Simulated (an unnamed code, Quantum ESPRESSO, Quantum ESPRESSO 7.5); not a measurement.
**Ni: work function by face**

Which face of Ni holds its electrons most tightly, and does packing explain the order?

Calculated with Quantum ESPRESSO 7.5; plane-wave DFT, PBE, GBRV ultrasoft pseudopotentials (geometry and cross-check by the unnamed code with PAW datasets; geometry under PBE).

Experimental background.

“Anisotropic work function of elemental crystals” (2019, arxiv:1902.07811) quotes from earlier work for Ni (clean single-crystal faces): work function of (111) (clean (111) face) 5.36 eV; work function of (100) (clean (100) face) 5.17 eV; work function of (110) (clean (110) face) 4.55 eV.

### 1. Starting point

The cell holds 5 atoms: 5 Ni. Cell: a = 2.489 Å, b = 2.489 Å, c = 24.129 Å, α = 90.0°, β = 90.0°, γ = 60.0°. It derives from Ni. Vacuum lies along c.

### 2. Geometry from the unnamed code of (111)

The geometry comes first, from a plane-wave PAW code, so that the later runs on this slab share one structure.

Input file input.yaml:

```yaml
crystal:
  lattice:
    - [2.4890158698, 0.0, 0.0]
    - [1.2445079349, 2.1555509736, 0.0]
    - [0.0, 0.0, 24.1290917902]
  atoms:
    - { symbol: Ni, position: [0.6666666667, 0.6666666667, 0.3315499841], spin: 0.7 }
    - { symbol: Ni, position: [0.0, 0.0, 0.4157749921], spin: 0.7 }
    - { symbol: Ni, position: [0.3333333333, 0.3333333333, 0.5], spin: 0.7 }
    - { symbol: Ni, position: [0.6666666667, 0.6666666667, 0.5842250079], spin: 0.7 }
    - { symbol: Ni, position: [0.0, 0.0, 0.6684500159], spin: 0.7 }
magnetization:
  spin_polarized: true
kpoints:
  mp_grid: { grid: [12, 12, 1] }
hamiltonian:
  xc: pbe
scf:
  occupations: { method: fermi_dirac, width: 0.1 }
  convergence: { dr2_threshold: 1.0e-08 }
efield:
  axis: 3
  dipole_correction: true
  ramp_position: 0.97
  ramp_width: 0.04
relax:
  f_tol: 0.01
  constraints: [{ sites: [2] }]
output:
  write_potential: true
  write_density: true
  volumetric_format: npy
```

Command:

```sh
$ dft run input.yaml --threads 8 --pin off --max-ram 16384MiB --backend cpu --events-out ev --progress --plain --runs-dir out
```

Numbers of over 12 decimals in the logs are rounded to 6 here.

Output:

```text
Engine: dft, aarch64-unknown-linux-gnu
Pseudopotentials: kind: paw
Pseudopotential: Ni, paw, valence charge 18, recommended cutoff 420 eV (normal), Ni.paw
Functional definition: PBE
  parameter kappa = 0.804
  parameter beta = 0.066725
  exchange = pbe_x(kappa = kappa, mu = beta*pi^2/3)
  correlation = pbe_c(beta = beta)
Crystal: 5 atoms, lattice volume = 129.457 Å³
Basis set: ecut = 420 eV, 2439 PW (Γ), exchange–correlation on 36×36×324 points (8 copies of the dense FFT grid, shifted against one another)
Bands: 57, of which v1, the nominal top of the filled ones, is band 45 counted from 1 (44 counted from 0)
Symmetry: 6 space group operations
k-points: 19 of 144 (time reversal used)
Non-local potential: Ni, projectors of the file, l = 0: 3, l = 1: 2, l = 2: 3, l = 3: 1
PAW form: soft (Blöchl's): semilocal exchange-correlation on the pseudo side does not see the compensation charge
PAW one-centre angular grid: Ni, 590 points (default); XC on 64 Gauss nodes
Initial density: superposition of atomic densities (neutral atoms: chi_scale 0, normalization atom)
Starting moments: Σ|m| = 3.5 μB on 5 of 5 sites
Initial wavefunctions: pseudopotential atomic-orbital guess
Functional: x = pbe(κ = 0.804, μ = 0.219515), c = pbe(β = 0.066725)
SCF iter   1: F=—  HF=-29192.908023 eV  |F-HF|=—  |Δ(HF+E_count)|=         —  Δρ=3.43e-2 (↑1.16e-2 ↓3.43e-2)  dr2=3.45e0  dr2_m=3.35e-1  M=3.729 μB ∫|m|=3.912 μB  β_m=1.00  ethr=3.10e-3  p=-0.000 e·Å  D=-5.80e-6 V/Å  ΔV_dip=0.00 eV  dr2_dipole=1.17e-7  V_vac-E_F(+/−)=7.30/7.30 eV  ⟨swp⟩=9.3  Hψ=10288  notcnv=0  defer=34
Mixer restart at iter 1: flushing history
efield: sawtooth ramp at fractional position 0.9700 (set: `efield.ramp_position`, or a place that a band, a saddle search or an elastic batch's reference lends), width 0.0400; the density the first Hamiltonian is built on has a dipole p = -0.000 e·Å; the dipole correction subtracts the counter field D = -5.80e-6 V/Å, which shifts the + side's vacuum level by +0.00 eV against the − side's; the planar-averaged density in the ramp window peaks in size at 6.4e-6 e/Å³
preconditioner: auto → LDOS  [metal: Δε(μ)=0.029 eV  Ē_g=7.771 eV  σ=0.100 eV  W_gap=0.07  n_scr=18 (ndim 8)  ℏωp=23.1 eV  f_vac=0.529  D(μ)=9.55/eV (n_scr^D=130)]
spin=Collinear: LDOS preconditioning applied to the charge; magnetization (m = ρ↑ − ρ↓) channel mixes plain (no charge-response kernel on spin).
SCF iter   2: F=—  HF=-29193.446998 eV  |F-HF|=—  |Δ(HF+E_count)|=   5.39e-1  Δρ=1.35e-2 (↑1.35e-2 ↓1.05e-2)  dr2=5.48e-1  dr2_m=7.45e-3  M=3.654 μB ∫|m|=4.020 μB  β_m=0.31  ethr=3.10e-3  p=-0.000 e·Å  D=-1.56e-4 V/Å  ΔV_dip=0.00 eV  dr2_dipole=2.15e-5  V_vac-E_F(+/−)=6.43/6.42 eV  ⟨swp⟩=2.3  Hψ=3647  notcnv=0  defer=88
density mixer auto → msr1: a metal under ldos (density of states about μ 3.87 of a free-electron gas's, 18 screened modes)
SCF iter   3: F=—  HF=-29195.127481 eV  |F-HF|=—  |Δ(HF+E_count)|=    1.68e0  Δρ=7.29e-3 (↑7.29e-3 ↓5.76e-3)  dr2=1.49e-1  dr2_m=6.14e-3  M=3.645 μB ∫|m|=4.036 μB  β_m=0.52  ethr=6.09e-4  p=-0.000 e·Å  D=-1.50e-4 V/Å  ΔV_dip=0.00 eV  dr2_dipole=3.32e-5  V_vac-E_F(+/−)=6.00/6.00 eV  ⟨swp⟩=2.7  Hψ=3503  notcnv=0  defer=89
SCF iter   4: F=—  HF=-29197.080634 eV  |F-HF|=—  |Δ(HF+E_count)|=         —  Δρ=7.11e-3 (↑5.00e-3 ↓7.11e-3)  dr2=1.21e-1  dr2_m=3.44e-3  M=3.528 μB ∫|m|=3.999 μB  β_m=0.52  ethr=1.65e-4  p=-0.000 e·Å  D=-9.61e-5 V/Å  ΔV_dip=0.00 eV  dr2_dipole=4.73e-6  V_vac-E_F(+/−)=5.40/5.40 eV  ⟨swp⟩=2.9  Hψ=4345  notcnv=0  defer=86
SCF iter   5: F=—  HF=-29197.385151 eV  |F-HF|=—  |Δ(HF+E_count)|=   3.05e-1  Δρ=4.86e-3 (↑2.10e-3 ↓4.86e-3)  dr2=4.22e-2  dr2_m=3.81e-3  M=3.441 μB ∫|m|=3.920 μB  β_m=0.76  ethr=1.35e-4  p=-0.000 e·Å  D=-3.08e-5 V/Å  ΔV_dip=0.00 eV  dr2_dipole=9.29e-9  V_vac-E_F(+/−)=5.24/5.24 eV  ⟨swp⟩=2.2  Hψ=3493  notcnv=0  defer=91
SCF iter   6: F=—  HF=-29197.449799 eV  |F-HF|=—  |Δ(HF+E_count)|=   6.46e-2  Δρ=2.50e-3 (↑1.88e-3 ↓2.50e-3)  dr2=1.35e-2  dr2_m=9.03e-4  M=3.382 μB ∫|m|=3.864 μB  β_m=0.75  ethr=4.69e-5  p=-0.000 e·Å  D=-6.95e-5 V/Å  ΔV_dip=0.00 eV  dr2_dipole=6.13e-6  V_vac-E_F(+/−)=5.12/5.12 eV  ⟨swp⟩=2.1  Hψ=3592  notcnv=0  defer=94
SCF iter   7: F=—  HF=-29197.449038 eV  |F-HF|=—  |Δ(HF+E_count)|=   7.61e-4  Δρ=1.95e-3 (↑1.11e-3 ↓1.95e-3)  dr2=7.64e-3  dr2_m=2.85e-4  M=3.371 μB ∫|m|=3.853 μB  β_m=0.61  ethr=1.50e-5  p=0.000 e·Å  D=5.59e-5 V/Å  ΔV_dip=-0.00 eV  dr2_dipole=5.20e-6  V_vac-E_F(+/−)=5.08/5.08 eV  ⟨swp⟩=2.1  Hψ=4148  notcnv=0  defer=100
SCF iter   8: F=—  HF=-29197.447029 eV  |F-HF|=—  |Δ(HF+E_count)|=   2.01e-3  Δρ=5.66e-4 (↑3.87e-4 ↓5.66e-4)  dr2=4.75e-4  dr2_m=7.51e-5  M=3.375 μB ∫|m|=3.860 μB  β_m=0.64  ethr=8.49e-6  p=0.000 e·Å  D=2.36e-7 V/Å  ΔV_dip=-0.00 eV  dr2_dipole=4.63e-7  V_vac-E_F(+/−)=5.06/5.06 eV  ⟨swp⟩=2.3  Hψ=3648  notcnv=0  defer=100
SCF iter   9: F=—  HF=-29197.447098 eV  |F-HF|=—  |Δ(HF+E_count)|=   6.90e-5  Δρ=3.04e-4 (↑1.17e-4 ↓3.04e-4)  dr2=1.32e-4  dr2_m=2.29e-5  M=3.377 μB ∫|m|=3.862 μB  β_m=0.67  ethr=5.28e-7  p=0.000 e·Å  D=4.83e-6 V/Å  ΔV_dip=-0.00 eV  dr2_dipole=6.16e-8  V_vac-E_F(+/−)=5.07/5.07 eV  ⟨swp⟩=2.9  Hψ=4248  notcnv=0  defer=100
SCF iter  10: F=—  HF=-29197.447089 eV  |F-HF|=—  |Δ(HF+E_count)|=   9.02e-6  Δρ=1.00e-4 (↑4.04e-5 ↓1.00e-4)  dr2=1.17e-5  dr2_m=3.70e-6  M=3.376 μB ∫|m|=3.863 μB  β_m=0.66  ethr=1.46e-7  p=-0.000 e·Å  D=-5.75e-6 V/Å  ΔV_dip=0.00 eV  dr2_dipole=9.36e-10  V_vac-E_F(+/−)=5.06/5.06 eV  ⟨swp⟩=2.0  Hψ=2839  notcnv=0  defer=100
SCF iter  11: F=—  HF=-29197.447088 eV  |F-HF|=—  |Δ(HF+E_count)|=   7.53e-7  Δρ=4.03e-5 (↑3.50e-5 ↓4.03e-5)  dr2=3.76e-6  dr2_m=2.96e-7  M=3.376 μB ∫|m|=3.863 μB  β_m=0.53  ethr=1.30e-8  p=0.000 e·Å  D=1.88e-5 V/Å  ΔV_dip=-0.00 eV  dr2_dipole=1.41e-7  V_vac-E_F(+/−)=5.06/5.06 eV  ⟨swp⟩=2.3  Hψ=3688  notcnv=0  defer=100
SCF iter  12: F=—  HF=-29197.447087 eV  |F-HF|=—  |Δ(HF+E_count)|=   7.00e-7  Δρ=1.11e-5 (↑1.11e-5 ↓8.38e-6)  dr2=2.72e-7  dr2_m=4.87e-8  M=3.376 μB ∫|m|=3.864 μB  β_m=0.56  ethr=4.18e-9  p=-0.000 e·Å  D=-2.35e-6 V/Å  ΔV_dip=0.00 eV  dr2_dipole=2.89e-8  V_vac-E_F(+/−)=5.06/5.06 eV  ⟨swp⟩=2.2  Hψ=3336  notcnv=0  defer=100
SCF iter  13: F=—  HF=-29197.447087 eV  |F-HF|=—  |Δ(HF+E_count)|=   8.62e-8  Δρ=6.15e-6 (↑3.91e-6 ↓6.15e-6)  dr2=1.06e-7  dr2_m=1.84e-8  M=3.376 μB ∫|m|=3.863 μB  β_m=0.63  ethr=3.03e-10  p=0.000 e·Å  D=1.43e-6 V/Å  ΔV_dip=-0.00 eV  dr2_dipole=1.86e-8  V_vac-E_F(+/−)=5.06/5.06 eV  ⟨swp⟩=2.2  Hψ=3318  notcnv=0  defer=100
[...]
SCF iter   4: F=—  HF=-29197.451276 eV  |F-HF|=—  |Δ(HF+E_count)|=   6.62e-5  Δρ=1.99e-4 (↑1.99e-4 ↓1.76e-4)  dr2=4.47e-5  dr2_m=1.56e-5  M=3.384 μB ∫|m|=3.869 μB  β_m=0.52  ethr=1.21e-7  p=0.000 e·Å  D=4.27e-5 V/Å  ΔV_dip=-0.00 eV  dr2_dipole=5.31e-7  V_vac-E_F(+/−)=5.04/5.04 eV  ⟨swp⟩=2.3  Hψ=3417  notcnv=0  defer=100
SCF iter   5: F=—  HF=-29197.451312 eV  |F-HF|=—  |Δ(HF+E_count)|=   3.64e-5  Δρ=7.37e-5 (↑6.22e-5 ↓7.37e-5)  dr2=8.13e-6  dr2_m=3.18e-6  M=3.382 μB ∫|m|=3.867 μB  β_m=0.54  ethr=4.97e-8  p=0.000 e·Å  D=2.36e-5 V/Å  ΔV_dip=-0.00 eV  dr2_dipole=3.35e-8  V_vac-E_F(+/−)=5.04/5.05 eV  ⟨swp⟩=2.2  Hψ=3563  notcnv=0  defer=100
SCF iter   6: F=—  HF=-29197.451318 eV  |F-HF|=—  |Δ(HF+E_count)|=   5.89e-6  Δρ=4.79e-5 (↑4.79e-5 ↓4.49e-5)  dr2=4.32e-6  dr2_m=1.63e-6  M=3.382 μB ∫|m|=3.867 μB  β_m=0.64  ethr=9.03e-9  p=0.000 e·Å  D=1.27e-5 V/Å  ΔV_dip=-0.00 eV  dr2_dipole=1.24e-8  V_vac-E_F(+/−)=5.05/5.05 eV  ⟨swp⟩=2.6  Hψ=3876  notcnv=0  defer=100
SCF iter   7: F=—  HF=-29197.451323 eV  |F-HF|=—  |Δ(HF+E_count)|=   5.05e-6  Δρ=4.56e-5 (↑2.83e-5 ↓4.56e-5)  dr2=3.33e-6  dr2_m=3.75e-7  M=3.381 μB ∫|m|=3.866 μB  β_m=0.56  ethr=4.80e-9  p=-0.000 e·Å  D=-1.19e-7 V/Å  ΔV_dip=0.00 eV  dr2_dipole=2.26e-8  V_vac-E_F(+/−)=5.05/5.05 eV  ⟨swp⟩=2.6  Hψ=3959  notcnv=0  defer=100
SCF iter   8: F=—  HF=-29197.451323 eV  |F-HF|=—  |Δ(HF+E_count)|=   9.56e-9  Δρ=1.45e-5 (↑7.74e-6 ↓1.45e-5)  dr2=5.20e-7  dr2_m=1.10e-7  M=3.381 μB ∫|m|=3.865 μB  β_m=0.65  ethr=3.70e-9  p=-0.000 e·Å  D=-2.92e-6 V/Å  ΔV_dip=0.00 eV  dr2_dipole=9.84e-9  V_vac-E_F(+/−)=5.05/5.05 eV  ⟨swp⟩=2.1  Hψ=3149  notcnv=0  defer=100
SCF iter   9: F=—  HF=-29197.451323 eV  |F-HF|=—  |Δ(HF+E_count)|=   8.92e-8  Δρ=6.69e-6 (↑5.13e-6 ↓6.69e-6)  dr2=3.53e-8  dr2_m=3.73e-8  M=3.380 μB ∫|m|=3.865 μB  β_m=0.80  ethr=5.78e-10  p=-0.000 e·Å  D=-8.79e-7 V/Å  ΔV_dip=0.00 eV  dr2_dipole=2.63e-10  V_vac-E_F(+/−)=5.05/5.05 eV  ⟨swp⟩=2.2  Hψ=3163  notcnv=0  defer=100
SCF iter  10: F=—  HF=-29197.451324 eV  |F-HF|=—  |Δ(HF+E_count)|=   5.78e-8  Δρ=3.49e-6 (↑3.49e-6 ↓1.84e-6)  dr2=1.67e-8  dr2_m=4.91e-9  M=3.380 μB ∫|m|=3.865 μB  β_m=0.82  ethr=3.92e-11  p=-0.000 e·Å  D=-1.12e-7 V/Å  ΔV_dip=0.00 eV  dr2_dipole=2.70e-10  V_vac-E_F(+/−)=5.05/5.05 eV  ⟨swp⟩=2.7  Hψ=4141  notcnv=0  defer=100
SCF iter  11: F=—  HF=-29197.451324 eV  |F-HF|=—  |Δ(HF+E_count)|=   1.80e-9  Δρ=1.68e-6 (↑1.54e-6 ↓1.68e-6)  dr2=1.76e-8  dr2_m=1.01e-9  M=3.380 μB ∫|m|=3.865 μB  β_m=0.72  ethr=1.85e-11  p=-0.000 e·Å  D=-1.56e-6 V/Å  ΔV_dip=0.00 eV  dr2_dipole=4.69e-9  V_vac-E_F(+/−)=5.05/5.05 eV  ⟨swp⟩=3.0  Hψ=4318  notcnv=0  defer=100
SCF iter  12: F=—  HF=-29197.451324 eV  |F-HF|=—  |Δ(HF+E_count)|=  9.60e-10  Δρ=1.23e-6 (↑1.16e-6 ↓1.23e-6)  dr2=6.32e-9  dr2_m=6.72e-10  M=3.380 μB ∫|m|=3.865 μB  β_m=0.62  ethr=1.85e-11  p=0.000 e·Å  D=6.43e-7 V/Å  ΔV_dip=-0.00 eV  dr2_dipole=1.60e-9  V_vac-E_F(+/−)=5.05/5.05 eV  ⟨swp⟩=2.0  Hψ=3112  notcnv=0  defer=100
SCF iter  13: F=—  HF=-29197.451324 eV  |F-HF|=—  |Δ(HF+E_count)|=  4.37e-11  Δρ=1.54e-6 (↑3.23e-7 ↓1.54e-6)  dr2=1.35e-8  dr2_m=6.43e-10  M=3.380 μB ∫|m|=3.865 μB  β_m=0.80  ethr=7.03e-12  p=-0.000 e·Å  D=-3.15e-8 V/Å  ΔV_dip=0.00 eV  dr2_dipole=5.38e-9  V_vac-E_F(+/−)=5.05/5.05 eV  ⟨swp⟩=2.0  Hψ=3070  notcnv=0  defer=100
SCF iter  14: F=-29197.451324 eV  HF=-29197.451324 eV  |F-HF|=3.17e-9  |Δ(HF+E_count)|=  3.35e-10  Δρ=7.09e-7 (↑2.28e-7 ↓7.09e-7)  dr2=2.66e-9  dr2_m=1.09e-10  M=3.380 μB ∫|m|=3.865 μB  ethr=7.03e-12  p=-0.000 e·Å  D=-2.46e-8 V/Å  ΔV_dip=0.00 eV  dr2_dipole=6.73e-10  V_vac-E_F(+/−)=5.05/5.05 eV  ⟨swp⟩=6.7  Hψ=12170  notcnv=0
SCF 3 converged in 14 iterations: F = -29197.451324 eV  dr2 = 2.66e-9
  greatest PAW one-centre occupation: 1.001 electrons in one spin orbital (limit 2), on the Ni atom at site 0 (counted from 0), in its partial waves of l = 1
relax step   3: F+E_penalty+E_count = -29197.45132352 eV  Δ(F+E_penalty+E_count) = -1.469e-3 eV  max|allowed force component| = 3.427e-3 eV/Å  Δτ_max = 0.0163 Å  (14 SCF iters, accepted)
NSCF: frozen V_eff on 19 k-points
the band table was solved once a step of the walk had ended and its energy, with any forces and stress, was formed, with the checks that follow a solve (11119 applications of the Hamiltonian). They found nothing against the state; the energy, forces and stress were not computed again (output.eigenvalues in the input reference)
WARN: The output density's exchange-correlation potential varies sharply where the density is thin. Do not read a vacuum level from v_tot or v_xc, or from such a field of the output density. On a cell that repeats whose density bears no net charge and no dipole along the vacuum's axis use v_es (v_loc + v_h of the components); under efield.dipole_correction with no amplitude use v_es + v_field, which holds any externa [...]
SCF converged after 14 iterations
Magnetization: 3.3803 μB (46.6902 up, 43.3098 down)
Absolute magnetization: 3.8689 μB (∫|ρ↑−ρ↓|, with the PAW one-centre terms)
Spin contamination: 0.0466 ħ² per cell (⟨S²⟩ above its minimum at these occupations)
Per-site moments (μB) at R_I (Å): [(0.724788, 1.017234), (0.726176, 1.017234), (0.682936, 1.026515), (0.726174, 1.017233), (0.724783, 1.017233)]
Free energy (F): -29197.451324 eV
Harris-Foulkes:  -29197.451324 eV  (|F-HF|=3.17e-9)
Internal energy: -29197.169622 eV  (E = F + TS)
E sigma→0 (E₀):  -29197.310473 eV
Entropy (-TS):   -0.281702 eV (-56.340 meV/atom)
Fermi energy:    4.768008 eV
Dipole field:    D = -0.000043 V/Å  (p = -0.000031 e·Å, saw-weighted, corrected)
Work function:   Φ+ = 5.0522 eV   Φ− = 5.0512 eV
Levels:          The Fermi level and band energies are counted from a zero that moves with the ramp; work functions are not
--- Per-component energies (eV) ---
  E_band       = -2618.598060
  E_kinetic    = 1408.302154
  E_local      = -206943.291993  (includes V_loc(G=0)·N_el)
  E_nonlocal   = 3182.753675
  E_hartree    = 101454.570053
  E_xc         = -421.240643
  E_vxc        = -542.923837  (∫ρ·V_xc dr)
  E_paw        = -8152.213205  (= ΣΔE_a)
  E_vpaw       = -2632.587723  (= ΣTr[D̂ρ^β])
  E_aug_tail   = 0.002619  (compensation charges beyond the density's cutoff)
  E_efield     = 0.000000  (sawtooth field / dipole correction)
  E_vefield    = 0.000942  (∫n·V_field dr)
  E_ewald      = 80273.947719
  E_smearing   = -0.281702  (= −TS)
  E_closure    = -0.000000  (closes the sum)
  Σ components = -29197.451324   (vs F -29197.451324, Δ=0.00e0)
--- Forces (eV/Å), atoms counted from 1 ---
  atom   1  Ni    -0.00000000     0.00000000    -0.00296839
  atom   2  Ni    -0.00000000    -0.00000000     0.00342685
  atom   3  Ni    -0.00000000     0.00000000    -0.00002367
  atom   4  Ni    -0.00000000     0.00000000    -0.00342046
  atom   5  Ni     0.00000000    -0.00000000     0.00299257
  max |Σ_I F_I| component: 6.90e-6 eV/Å
--- Band table (eV; the first three rows and the last of 38) ---
  k-point 0 ↑: bands = [... 41 lower, 3.4832, 3.4832, 3.7221, 3.7221, 4.0111, 4.0111, 4.1279, 4.1279, ... 8 higher]
  k-point 1 ↑: bands = [... 41 lower, 3.5134, 3.5176, 3.5233, 3.6528, 3.7297, 4.0127, 4.0287, 4.1332, ... 8 higher]
  k-point 2 ↑: bands = [... 41 lower, 3.2875, 3.3637, 3.5218, 3.7428, 3.7460, 4.0142, 4.1467, 4.5607, ... 8 higher]
  k-point 18 ↓: bands = [... 41 lower, 4.7447, 4.8464, 4.8740, 4.8740, 9.7813, 9.7813, 9.9891, 10.1349, ... 8 higher]
--- Relaxed structure (3 steps of the walk, 3 accepted, 0 SCFs on fresh bases) ---
  F+E_penalty+E_count = -29197.45132352 eV   max|allowed force component| = 3.427e-3 eV/Å
  atoms:
    - { symbol: Ni, position: [0.666667, 0.666667, 0.332745] }
    - { symbol: Ni, position: [0, 0, 0.415800] }
    - { symbol: Ni, position: [0.333333, 0.333333, 0.500000] }
    - { symbol: Ni, position: [0.666667, 0.666667, 0.584200] }
    - { symbol: Ni, position: [-1.4853524677418462e-18, 0, 0.667255] }
```

Elapsed: 16 s, on 8 threads of Arm Neoverse V2, shared host; peak memory 0.71 GiB; 2 min of CPU time.

Step by step:

| step | energy less that of the first step (eV) | largest force component (eV/Å) |
| --- | --- | --- |
| 1 | 0.0000 | 0.1500 |
| 2 | -0.0028 | 0.0896 |
| 3 | -0.0042 | 0.0034 |

The atoms that moved most (Å):

| atom | dx | dy | dz | length |
| --- | --- | --- | --- | --- |
| Ni5 | 0.000 | 0.000 | -0.029 | 0.029 |
| Ni1 | 0.000 | 0.000 | 0.029 | 0.029 |

Final coordinates:

```cif
data_structure
_symmetry_space_group_name_H-M 'P 1'
_symmetry_Int_Tables_number 1
_cell_length_a 2.4890
_cell_length_b 2.4890
_cell_length_c 24.1291
_cell_angle_alpha 90.000
_cell_angle_beta 90.000
_cell_angle_gamma 60.000
_cell_volume 129.46
loop_
_atom_site_label
_atom_site_type_symbol
_atom_site_fract_x
_atom_site_fract_y
_atom_site_fract_z
_atom_site_occupancy
Ni1 Ni 0.66667 0.66667 0.33274 1
Ni2 Ni 0.00000 0.00000 0.41580 1
Ni3 Ni 0.33333 0.33333 0.50000 1
Ni4 Ni 0.66667 0.66667 0.58420 1
Ni5 Ni 0.00000 0.00000 0.66725 1
```

 Held were the atoms numbered 3; the forces quoted are those on the free ones.

Read from the output:

* free energy: -29197.4513 eV
* energy at zero smearing: -29197.3105 eV
* smearing term TS: 0.2817 eV
* Fermi energy: 4.768 eV
* magnetization: 3.380 μB
* absolute magnetization: 3.869 μB
* site moments: 0.7248, 0.7262, 0.6829, 0.7262, 0.7248 μB
* symmetry operations: 6
* work function of the upper face: 5.052 eV
* work function of the lower face: 5.051 eV
* dipole along the normal: -3.10e-5 e·Å

[end of part 1 of 7]

[Logs are printed without paths, hosts, clocks, repeated set-up lines and the standing remarks that a program may print on its own settings, such as how far it seeks lower states.]

[Hosts, paths, dates, database ids (printed as entryN), source tags and the programs' standing remarks are cut or masked in the printed files.]

[Maps of the electrostatic potential energy from the unnamed code leave out the sawtooth potential of an applied field or a dipole correction, so their vacuum need not be flat; planar profiles and work functions include it.]
